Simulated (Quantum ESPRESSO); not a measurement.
# Mg2Ge (Fm-3m): phonons by level of theory, part 2 of 4

Aim: how far do the phonons of Mg2Ge (Fm-3m) hang on the functional and the potentials?

Quantum ESPRESSO 7.5; DFT LDA, scalar-relativistic, plane waves, PseudoDojo norm-conserving pseudopotentials.

So far. Step 2 (A first look): A gap of 0.13 eV on this mesh is too small to trust, so smearing is kept; the start stands at -2.3 GPa. Step 4 (Ground state): The cell stands at -0.021 GPa, close enough for phonons.

The database entry behind the starting cell differs from later determinations by our own check (0.1 to 0.3 % short, probably kX units), so it need not match the best structure at ambient conditions.

### Step 5. Linear response at Γ

At q = 0 one unit cell holds all displacements; symmetry groups them into irreducible representations that are solved one by one. With smeared occupations no response to a homogeneous field can be asked.

Input file ph.in:

```
phonons
&INPUTPH
  prefix       = 'x'
  outdir       = './tmp'
  fildyn       = 'g.dyn'
  tr2_ph       = 1.0d-18
  alpha_mix(1) = 0.4
  nmix_ph      = 8
/
0.000000000000 0.000000000000 0.000000000000
```

Command:

```console
$ OMP_NUM_THREADS=1 mpirun -n 4 ph.x -nk 4 -in ph.in > ph.out
```

Output:

```text
[banners, grids, parts of the stress and lines that vanish by symmetry left out]
[banner, memory and clock lines left out]
Program PHONON v.7.5

     ./tmp/x.save/

     IMPORTANT: XC functional enforced from input :
     Exchange-correlation= PW
                           (   1   4   0   0   0   0   0)
     Any further DFT definition will be discarded
     Please, verify this is what you really want

     G-vector sticks info

     Reading collected, re-writing distributed wavefunctions in ./tmp/

     Number and degeneracy of irreps per q-point
       N         xq(1)         xq(2)         xq(3)   N irreps
       1   0.000000000   0.000000000   0.000000000       3
        3   3   3

     Calculation of q =    0.0000000   0.0000000   0.0000000

     phonons

     bravais-lattice index     =            0
     lattice parameter (alat)  =       8.4044  a.u.
     unit-cell volume          =     419.7693 (a.u.)^3
     number of atoms/cell      =            3
     number of atomic types    =            2
     kinetic-energy cut-off    =      84.0000  Ry
     charge density cut-off    =     336.0000  Ry
     convergence threshold     =      1.0E-18
     beta                      =       0.4000
     number of iterations used =            8
     Exchange-correlation= PW
                           (   1   4   0   0   0   0   0)

     celldm(1)=    8.40444  celldm(2)=    0.00000  celldm(3)=    0.00000
     celldm(4)=    0.00000  celldm(5)=    0.00000  celldm(6)=    0.00000

     crystal axes: (cart. coord. in units of alat)
               a(1) = (  0.0000  0.7071  0.7071 )
               a(2) = (  0.7071  0.0000  0.7071 )
               a(3) = (  0.7071  0.7071  0.0000 )

     reciprocal axes: (cart. coord. in units 2 pi/alat)
               b(1) = ( -0.7071  0.7071  0.7071 )
               b(2) = (  0.7071 -0.7071  0.7071 )
               b(3) = (  0.7071  0.7071 -0.7071 )

     Atoms inside the unit cell:

     Cartesian axes

     site n.  atom      mass           positions (alat units)
        1  Mg     24.3050   tau(    1) = (    0.35355    0.35355    0.35355  )
        2  Mg     24.3050   tau(    2) = (    1.06066    1.06066    1.06066  )
        3  Ge     72.6300   tau(    3) = (    0.00000    0.00000    0.00000  )

     Computing dynamical matrix for
                    q = (   0.0000000   0.0000000   0.0000000 )

     49 Sym.Ops. (with q -> -q+G )

     G cutoff =  601.1691  (  43655 G-vectors)     FFT grid: ( 50, 50, 50)

     number of k points=    29  Gaussian smearing, width (Ry)=  0.0020
                       cart. coord. in units 2pi/alat
        k(    1) = (   0.0000000   0.0000000   0.0000000), wk =   0.0039062
        k(    2) = (   0.0883883   0.0883883  -0.0883883), wk =   0.0312500
        k(    3) = (   0.1767767   0.1767767  -0.1767767), wk =   0.0312500
        [... further k-points left out ...]

     PseudoPot. # 1 for Mg read from file:
     ./pseudo/Mg.upf
     Pseudo is Norm-conserving, Zval = 10.0
     Using radial grid of 1510 points,  4 beta functions with:
                l(1) =   0
                l(2) =   0
                l(3) =   1
                l(4) =   1

     PseudoPot. # 2 for Ge read from file:
     ./pseudo/Ge.upf
     Pseudo is Norm-conserving + core correction, Zval = 14.0
     Using radial grid of 1524 points,  6 beta functions with:
                l(1) =   0
                l(2) =   0
                l(3) =   1
                l(4) =   1
                l(5) =   2
                l(6) =   2

     Mode symmetry, O_h (m-3m)  point group:

     Atomic displacements:
     There are    3 irreducible representations

     Representation     1      3 modes -  To be done

     Representation     2      3 modes -  To be done

     Representation     3      3 modes -  To be done

     Alpha used in Ewald sum =   2.8000

     Representation #   1 modes #   1   2   3

     Self-consistent Calculation
      iter #   1   av.it.:   7.2
      thresh= 1.000E-02 alpha_mix =  0.400 |ddv_scf|^2 =  1.044E-06
      iter #   2   av.it.:  12.6
      thresh= 1.022E-04 alpha_mix =  0.400 |ddv_scf|^2 =  1.395E-07
      iter #   3   av.it.:  13.1
      thresh= 3.735E-05 alpha_mix =  0.400 |ddv_scf|^2 =  2.208E-09
      iter #   4   av.it.:  14.1
      thresh= 4.699E-06 alpha_mix =  0.400 |ddv_scf|^2 =  6.302E-12
      iter #   5   av.it.:  13.3
      thresh= 2.510E-07 alpha_mix =  0.400 |ddv_scf|^2 =  1.496E-12
      iter #   6   av.it.:  14.3
      thresh= 1.223E-07 alpha_mix =  0.400 |ddv_scf|^2 =  1.303E-14
      iter #   7   av.it.:  14.5
      thresh= 1.142E-08 alpha_mix =  0.400 |ddv_scf|^2 =  4.385E-17
      iter #   8   av.it.:  13.6
      thresh= 6.622E-10 alpha_mix =  0.400 |ddv_scf|^2 =  1.095E-17
      iter #   9   av.it.:  14.8
      thresh= 3.308E-10 alpha_mix =  0.400 |ddv_scf|^2 =  8.089E-21

     End of self-consistent calculation

     Convergence has been achieved

     Representation #   2 modes #   4   5   6

     Self-consistent Calculation
      iter #   1   av.it.:   8.0
      thresh= 1.000E-02 alpha_mix =  0.400 |ddv_scf|^2 =  2.520E-06
      iter #   2   av.it.:  13.0
      thresh= 1.587E-04 alpha_mix =  0.400 |ddv_scf|^2 =  2.104E-08
      iter #   3   av.it.:  12.9
      thresh= 1.451E-05 alpha_mix =  0.400 |ddv_scf|^2 =  2.005E-09
      iter #   4   av.it.:  13.6
      thresh= 4.478E-06 alpha_mix =  0.400 |ddv_scf|^2 =  1.937E-11
      iter #   5   av.it.:  13.6
      thresh= 4.401E-07 alpha_mix =  0.400 |ddv_scf|^2 =  4.725E-13
[...]
End of self-consistent calculation

     Convergence has been achieved

     Representation #   3 modes #   7   8   9

     Self-consistent Calculation
[...]
iter #   4   av.it.:  13.7
      thresh= 3.491E-06 alpha_mix =  0.400 |ddv_scf|^2 =  1.168E-10
      iter #   5   av.it.:  14.1
      thresh= 1.081E-06 alpha_mix =  0.400 |ddv_scf|^2 =  8.061E-13
      iter #   6   av.it.:  13.9
      thresh= 8.978E-08 alpha_mix =  0.400 |ddv_scf|^2 =  7.977E-14
      iter #   7   av.it.:  13.9
      thresh= 2.824E-08 alpha_mix =  0.400 |ddv_scf|^2 =  7.254E-15
      iter #   8   av.it.:  14.1
      thresh= 8.517E-09 alpha_mix =  0.400 |ddv_scf|^2 =  2.373E-17
      iter #   9   av.it.:  14.1
      thresh= 4.872E-10 alpha_mix =  0.400 |ddv_scf|^2 =  1.699E-18
      iter #  10   av.it.:  14.4
      thresh= 1.303E-10 alpha_mix =  0.400 |ddv_scf|^2 =  7.284E-21

     End of self-consistent calculation

     Convergence has been achieved

     Number of q in the star =    1
     List of q in the star:
          1   0.000000000   0.000000000   0.000000000

     Diagonalizing the dynamical matrix

     q = (    0.000000000   0.000000000   0.000000000 )

 **************************************************************************
     freq (    1) =      -0.143106 [THz] =      -4.773515 [cm-1]
     freq (    2) =      -0.143106 [THz] =      -4.773515 [cm-1]
     freq (    3) =      -0.143106 [THz] =      -4.773515 [cm-1]
     freq (    4) =       6.630453 [THz] =     221.168099 [cm-1]
     freq (    5) =       6.630453 [THz] =     221.168099 [cm-1]
     freq (    6) =       6.630453 [THz] =     221.168099 [cm-1]
     freq (    7) =       7.799443 [THz] =     260.161410 [cm-1]
     freq (    8) =       7.799443 [THz] =     260.161410 [cm-1]
     freq (    9) =       7.799443 [THz] =     260.161410 [cm-1]
 **************************************************************************

     Mode symmetry, O_h (m-3m)  point group:

     freq (   1-   3) =         -4.8  [cm-1]   --> T_1u G_15  G_4- I
     freq (   4-   6) =        221.2  [cm-1]   --> T_1u G_15  G_4- I
     freq (   7-   9) =        260.2  [cm-1]   --> T_2g G_25' G_5+ R
```

The job ended after 8.6 min (4 MPI ranks of Arm Neoverse V1, shared host; 34 min of CPU time).

Read from the output:

- largest acoustic frequency at the zone centre before the sum rule: -4.77 cm⁻¹
- highest optical zone-centre mode (no LO-TO term): 260.2 cm⁻¹
- lowest optical zone-centre mode: 221.2 cm⁻¹

The acoustic modes at Γ come out as far as 4.8 cm⁻¹ from zero, where they should vanish, a small numerical error.

### Step 6. Modes with the sum rule

A rigid shift of the crystal must cost nothing, but grids and finite bases break this; the acoustic sum rule is imposed before the matrix is diagonalised again.

Input file dynmat.in:

```
&INPUT
  fildyn = 'g.dyn'
  asr    = 'simple'
  fileig = 'dynmat.eig'
/
```

Command:

```console
$ dynmat.x -in dynmat.in > dynmat.out
```

Output:

```text
[banner, memory and clock lines left out]
Program DYNMAT v.7.5

     Reading Dynamical Matrix from file g.dyn
     ...Force constants read
     ...epsilon and Z* not read (not found on file)
     A direction for q was not specified:TO-LO splitting will be absent

     Polarizability (A^3 units)
     multiply by 1.000000 for Clausius-Mossotti correction
         0.000000    0.000000    0.000000
         0.000000    0.000000    0.000000
         0.000000    0.000000    0.000000

     IR activities are in (D/A)^2/amu units

# mode   [cm-1]    [THz]      IR
    1     -0.00   -0.0000    0.0000
    2     -0.00   -0.0000    0.0000
    3      0.00    0.0000    0.0000
    4    221.24    6.6327    0.0000
    5    221.24    6.6327    0.0000
    6    221.24    6.6327    0.0000
    7    260.26    7.8025    0.0000
    8    260.26    7.8025    0.0000
    9    260.26    7.8025    0.0000

[cm-1]
[end of the log left out, with the tail of the file of modes that dynmat.x writes under the same name]
```

Run time: 0.45 s. Hardware: 1 thread.

Numbers from this step:

```yaml
highest_optical_zone_centre_mode_no_lo_to_term: 260.3 cm⁻¹
```

Unit eigenvectors of the mass-weighted matrix after the sum rule; no LO-TO term. Modes at Γ, with each element's share of the kinetic energy:

| mode | frequency (cm⁻¹) | symmetry | Mg % | Ge % |
| --- | --- | --- | --- | --- |
| 1 | 0.0 | acoustic | 40 | 60 |
| 2 | 0.0 | acoustic | 40 | 60 |
| 3 | 0.0 | acoustic | 40 | 60 |
| 4 | 221.2 | T1u | 60 | 40 |
| 5 | 221.2 | T1u | 60 | 40 |
| 6 | 221.2 | T1u | 60 | 40 |
| 7 | 260.3 | T2g | 100 | 0 |
| 8 | 260.3 | T2g | 100 | 0 |
| 9 | 260.3 | T2g | 100 | 0 |

Displacements in mode 5 (221.2 cm⁻¹), the largest set to 1:
```
Mg1  0.19 -0.57 -1.00
Mg2  0.19 -0.57 -1.00
Ge3 -0.13  0.38  0.67
```

Displacements in mode 8 (260.3 cm⁻¹), the largest set to 1:
```
Mg1  0.00  0.00  1.00
Mg2  0.00  0.00 -1.00
Ge3  0.00  0.00  0.00
```

The rule moves no optical mode by more than 0.2 cm⁻¹.

### Step 7. Relaxing the cell and atoms, PBE, PseudoDojo NC

Each level has its own equilibrium cell, and frequencies belong to that cell.

The potential files change with the level, under the same file names as before.

This step: DFT PBE, scalar-relativistic, plane waves, PseudoDojo norm-conserving pseudopotentials (Quantum ESPRESSO 7.5).

Input file relax.in:

```
&CONTROL
  calculation   = 'vc-relax'
  prefix        = 'x'
  outdir        = './tmp'
  pseudo_dir    = './pseudo'
  tprnfor       = .true.
  tstress       = .true.
  forc_conv_thr = 2.0d-05
  etot_conv_thr = 1.0d-07
  nstep         = 40
/
&SYSTEM
  ibrav       = 0
  nat         = 3
  ntyp        = 2
  ecutwfc     = 101
  occupations = 'smearing'
  smearing    = 'gaussian'
  degauss     = 0.002
/
&ELECTRONS
  conv_thr         = 1.0d-11
  mixing_beta      = 0.7
  electron_maxstep = 100
/
&IONS
/
&CELL
  press_conv_thr = 0.2
/
ATOMIC_SPECIES
 Mg     24.3050  Mg.upf
 Ge     72.6300  Ge.upf
CELL_PARAMETERS angstrom
     0.000000000    3.144811964    3.144811964
     3.144811964    0.000000000    3.144811964
     3.144811964    3.144811964    0.000000000
ATOMIC_POSITIONS crystal
 Mg     0.250000000   0.250000000   0.250000000
 Mg     0.750000000   0.750000000   0.750000000
 Ge     0.000000000   0.000000000   0.000000000
K_POINTS automatic
 8 8 8 0 0 0
```

Command:

```console
$ OMP_NUM_THREADS=1 mpirun -n 4 pw.x -nk 4 -in relax.in > relax.out
```

Output:

```text
[banners, grids, parts of the stress and lines that vanish by symmetry left out]
[banner, memory and clock lines left out]
Program PWSCF v.7.5

[...]
kinetic-energy cutoff     =     101.0000  Ry
     charge density cutoff     =     404.0000  Ry
     scf convergence threshold =      1.0E-11
[...]
energy convergence thresh.=      1.0E-07
     force convergence thresh. =      2.0E-05
     press convergence thresh. =      2.0E-01
     Exchange-correlation= PBE
                           (   1   4   3   4   0   0   0)
[...]
48 Sym. Ops., with inversion, found
[...]
number of k points=    29  Gaussian smearing, width (Ry)=  0.0020
[...]
End of self-consistent calculation
[...]
the Fermi energy is     7.7087 ev
!    total energy              =    -416.28409559 Ry
[...]
scf convergence threshold =      1.0E-13
[...]
press convergence thresh. =      2.0E-01
     Exchange-correlation= PBE
                           (   1   4   3   4   0   0   0)
[...]
48 Sym. Ops., with inversion, found
[...]
number of k points=    29  Gaussian smearing, width (Ry)=  0.0020
[...]
End of self-consistent calculation
[...]
the Fermi energy is     7.1105 ev
!    total energy              =    -416.28736895 Ry
[...]
convergence has been achieved in  11 iterations
[...]
atom    1 type  1   force =     0.00000000    0.00000000    0.00000000
     atom    2 type  1   force =    -0.00000000    0.00000000    0.00000000
     atom    3 type  2   force =     0.00000000   -0.00000000   -0.00000000
     Total force =     0.000000     Total SCF correction =     0.000000
[...]
total   stress  (Ry/bohr**3)                   (kbar)     P=        0.08
[...]
XML data file, charge density, pseudopotentials, collected wavefunctions
```

Elapsed: 2.3 min, on 4 MPI ranks; 9.2 min of CPU time.

The steps of the relaxation:

| step | energy less that of the first step (eV) | largest force (eV/Å) | pressure (GPa) | volume (Å³) |
| --- | --- | --- | --- | --- |
| 1 | 0.0000 | 0.0000 | 3.63 | 62.20 |
| 2 | -0.0220 | 0.0000 | 2.49 | 63.36 |
| 3 | -0.0373 | 0.0000 | 1.33 | 64.65 |
| 4 | -0.0440 | 0.0000 | 0.09 | 66.19 |
| 5 | -0.0440 | 0.0000 | 0.00 | 66.30 |
| 6 | -0.0440 | 0.0000 | 0.00 | 66.30 |
| 7 | -0.0445 | 0.0000 | 0.01 | 66.30 |

| conventional cell, symmetrised | before | after | change |
| --- | --- | --- | --- |
| a (Å) | 6.290 | 6.425 | +2.2 % |
| b (Å) | 6.290 | 6.425 | +2.2 % |
| c (Å) | 6.290 | 6.425 | +2.2 % |
| volume (Å³/atom) | 20.73 | 22.10 | +6.6 % |

Final coordinates:

```xyz
3
Lattice="0.0000 3.2125 3.2125 3.2125 0.0000 3.2125 3.2125 3.2125 0.0000" Properties=species:S:1:pos:R:3 pbc="T T T"
Mg    1.6062    1.6062    1.6062
Mg    4.8187    4.8187    4.8187
Ge    0.0000    0.0000    0.0000
```

This step gave:

* volume per atom: 22.10 Å³
* pressure: 0.008 GPa
* gap on the k-mesh: 0.1586 eV

The volume changes by +6.6 % from the cell with which this run began.

### Step 8. Ground state, PBE, PseudoDojo NC

Input file scf.in:

```
&CONTROL
  calculation = 'scf'
  prefix      = 'x'
  outdir      = './tmp'
  pseudo_dir  = './pseudo'
  tprnfor     = .true.
  tstress     = .true.
/
&SYSTEM
  ibrav       = 0
  nat         = 3
  ntyp        = 2
  ecutwfc     = 84.0
  occupations = 'smearing'
  smearing    = 'gaussian'
  degauss     = 0.002
/
&ELECTRONS
  conv_thr         = 1.0d-12
  mixing_beta      = 0.7
  electron_maxstep = 100
/
ATOMIC_SPECIES
 Mg     24.3050  Mg.upf
 Ge     72.6300  Ge.upf
CELL_PARAMETERS angstrom
     0.000000000    3.212466763    3.212466763
     3.212466763    0.000000000    3.212466763
     3.212466763    3.212466763    0.000000000
ATOMIC_POSITIONS crystal
 Mg     0.250000000   0.250000000   0.250000000
 Mg     0.750000000   0.750000000   0.750000000
 Ge     0.000000000   0.000000000   0.000000000
K_POINTS automatic
 8 8 8 0 0 0
```

Command:

```console
$ OMP_NUM_THREADS=1 mpirun -n 4 pw.x -nk 4 -in scf.in > scf.out
```

Output:

```text
[banners, grids, parts of the stress and lines that vanish by symmetry left out]
[banner, memory and clock lines left out]
Program PWSCF v.7.5

[...]
kinetic-energy cutoff     =      84.0000  Ry
     charge density cutoff     =     336.0000  Ry
     scf convergence threshold =      1.0E-12
[...]
Exchange-correlation= PBE
                           (   1   4   3   4   0   0   0)
[...]
48 Sym. Ops., with inversion, found
[...]
number of k points=    29  Gaussian smearing, width (Ry)=  0.0020
[...]
End of self-consistent calculation
[...]
the Fermi energy is     7.1106 ev
!    total energy              =    -416.28726076 Ry
[...]
convergence has been achieved in  11 iterations
[...]
atom    1 type  1   force =     0.00000000    0.00000000    0.00000000
     atom    2 type  1   force =    -0.00000000    0.00000000    0.00000000
     atom    3 type  2   force =    -0.00000000   -0.00000000    0.00000000
     Total force =     0.000000     Total SCF correction =     0.000000
[...]
total   stress  (Ry/bohr**3)                   (kbar)     P=       -0.08
[...]
XML data file, charge density, pseudopotentials, collected wavefunctions
```

Elapsed: 28 s, on 4 MPI ranks; 1.9 min of CPU time.

Read from the output:

```
pressure          : -0.008 GPa
gap on the k-mesh : 0.1587 eV
```

### Step 9. Linear response at Γ, PBE, PseudoDojo NC

It starts from a fresh copy of the ground state of step 8.

ph.in is that of step 5.

Command:

```console
$ OMP_NUM_THREADS=1 mpirun -n 4 ph.x -nk 4 -in ph.in > ph.out
```

Output:

```text
[banners, grids, parts of the stress and lines that vanish by symmetry left out]
[banner, memory and clock lines left out]
Program PHONON v.7.5

[...]
Exchange-correlation= PBE
                           (   1   4   3   4   0   0   0)
[...]
kinetic-energy cut-off    =      84.0000  Ry
     charge density cut-off    =     336.0000  Ry
     convergence threshold     =      1.0E-18
[...]
Exchange-correlation= PBE
                           (   1   4   3   4   0   0   0)
[...]
q = (   0.0000000   0.0000000   0.0000000 )
     49 Sym.Ops. (with q -> -q+G )
     G cutoff =  627.3134  (  46367 G-vectors)     FFT grid: ( 54, 54, 54)
     number of k points=    29  Gaussian smearing, width (Ry)=  0.0020
[...]
Mode symmetry, O_h (m-3m)  point group:
[...]
Representation #   1 modes #   1   2   3
[...]
End of self-consistent calculation
     Convergence has been achieved
     Representation #   2 modes #   4   5   6
[...]
End of self-consistent calculation
     Convergence has been achieved
     Representation #   3 modes #   7   8   9
[...]
End of self-consistent calculation
     Convergence has been achieved
[...]
q = (    0.000000000   0.000000000   0.000000000 )
[...]
freq (    1) =      -0.850741 [THz] =     -28.377678 [cm-1]
     freq (    2) =      -0.850741 [THz] =     -28.377678 [cm-1]
     freq (    3) =      -0.850741 [THz] =     -28.377678 [cm-1]
     freq (    4) =       6.138247 [THz] =     204.749880 [cm-1]
     freq (    5) =       6.138247 [THz] =     204.749880 [cm-1]
     freq (    6) =       6.138247 [THz] =     204.749880 [cm-1]
     freq (    7) =       7.326908 [THz] =     244.399344 [cm-1]
     freq (    8) =       7.326908 [THz] =     244.399344 [cm-1]
     freq (    9) =       7.326908 [THz] =     244.399344 [cm-1]
[...]
Mode symmetry, O_h (m-3m)  point group:
     freq (   1-   3) =        -28.4  [cm-1]   --> T_1u G_15  G_4- I
     freq (   4-   6) =        204.7  [cm-1]   --> T_1u G_15  G_4- I
     freq (   7-   9) =        244.4  [cm-1]   --> T_2g G_25' G_5+ R
```

It took 12 min on 4 MPI ranks.

This step gave:

```yaml
largest_acoustic_frequency_at_the_zone_centre_before_the_sum_rule: -28.38 cm⁻¹
highest_optical_zone_centre_mode_no_lo_to_term: 244.4 cm⁻¹
lowest_optical_zone_centre_mode: 204.8 cm⁻¹
```

The acoustic modes at Γ come out as far as 28.4 cm⁻¹ from zero, where they should vanish, a sizeable error of basis and grid.

### Step 10. Zone-centre analysis, PBE, PseudoDojo NC

dynmat.in is that of step 6.

Command:

```console
$ dynmat.x -in dynmat.in > dynmat.out
```

Output:

```text
[banners, grids, parts of the stress and lines that vanish by symmetry left out]
[banner, memory and clock lines left out]
Program DYNMAT v.7.5

     Reading Dynamical Matrix from file g.dyn
     ...Force constants read
     ...epsilon and Z* not read (not found on file)
     A direction for q was not specified:TO-LO splitting will be absent

     Polarizability (A^3 units)
     multiply by 1.000000 for Clausius-Mossotti correction
         0.000000    0.000000    0.000000
         0.000000    0.000000    0.000000
         0.000000    0.000000    0.000000

     IR activities are in (D/A)^2/amu units

# mode   [cm-1]    [THz]      IR
    1     -0.00   -0.0000    0.0000
    2      0.00    0.0000    0.0000
[...]
8    248.39    7.4465    0.0000
    9    248.39    7.4465    0.0000

[cm-1]
[end of the log left out, with the tail of the file of modes that dynmat.x writes under the same name]
```

Elapsed: 0.45 s, on 1 thread.

This step gave:

* highest optical zone-centre mode (no LO-TO term): 248.4 cm⁻¹
* lowest optical zone-centre mode: 207.5 cm⁻¹

Unit eigenvectors of the mass-weighted matrix after the sum rule; no LO-TO term. Modes at Γ, with each element's share of the kinetic energy:

| mode | frequency (cm⁻¹) | symmetry | Mg % | Ge % |
| --- | --- | --- | --- | --- |
| 1 | 0.0 | acoustic | 40 | 60 |
| 2 | 0.0 | acoustic | 40 | 60 |
| 3 | 0.0 | acoustic | 40 | 60 |
| 4 | 207.5 | T1u | 60 | 40 |
| 5 | 207.5 | T1u | 60 | 40 |
| 6 | 207.5 | T1u | 60 | 40 |
| 7 | 248.4 | T2g | 100 | 0 |
| 8 | 248.4 | T2g | 100 | 0 |
| 9 | 248.4 | T2g | 100 | 0 |

With PBE and PseudoDojo NC the highest optical mode lies at 248 cm⁻¹, -4.6 % from the first level, in a cell 6.6 % larger.

[end of part 2 of 4]

[Host names and launcher messages were left out of these logs when they were recorded.]

[Logs are printed without paths, hosts, clocks, repeated set-up lines and the standing remarks that a program may print on its own settings, such as how far it seeks lower states.]

[Hosts, paths, dates, database ids (printed as entryN), source tags and the programs' standing remarks are cut or masked in the printed files.]
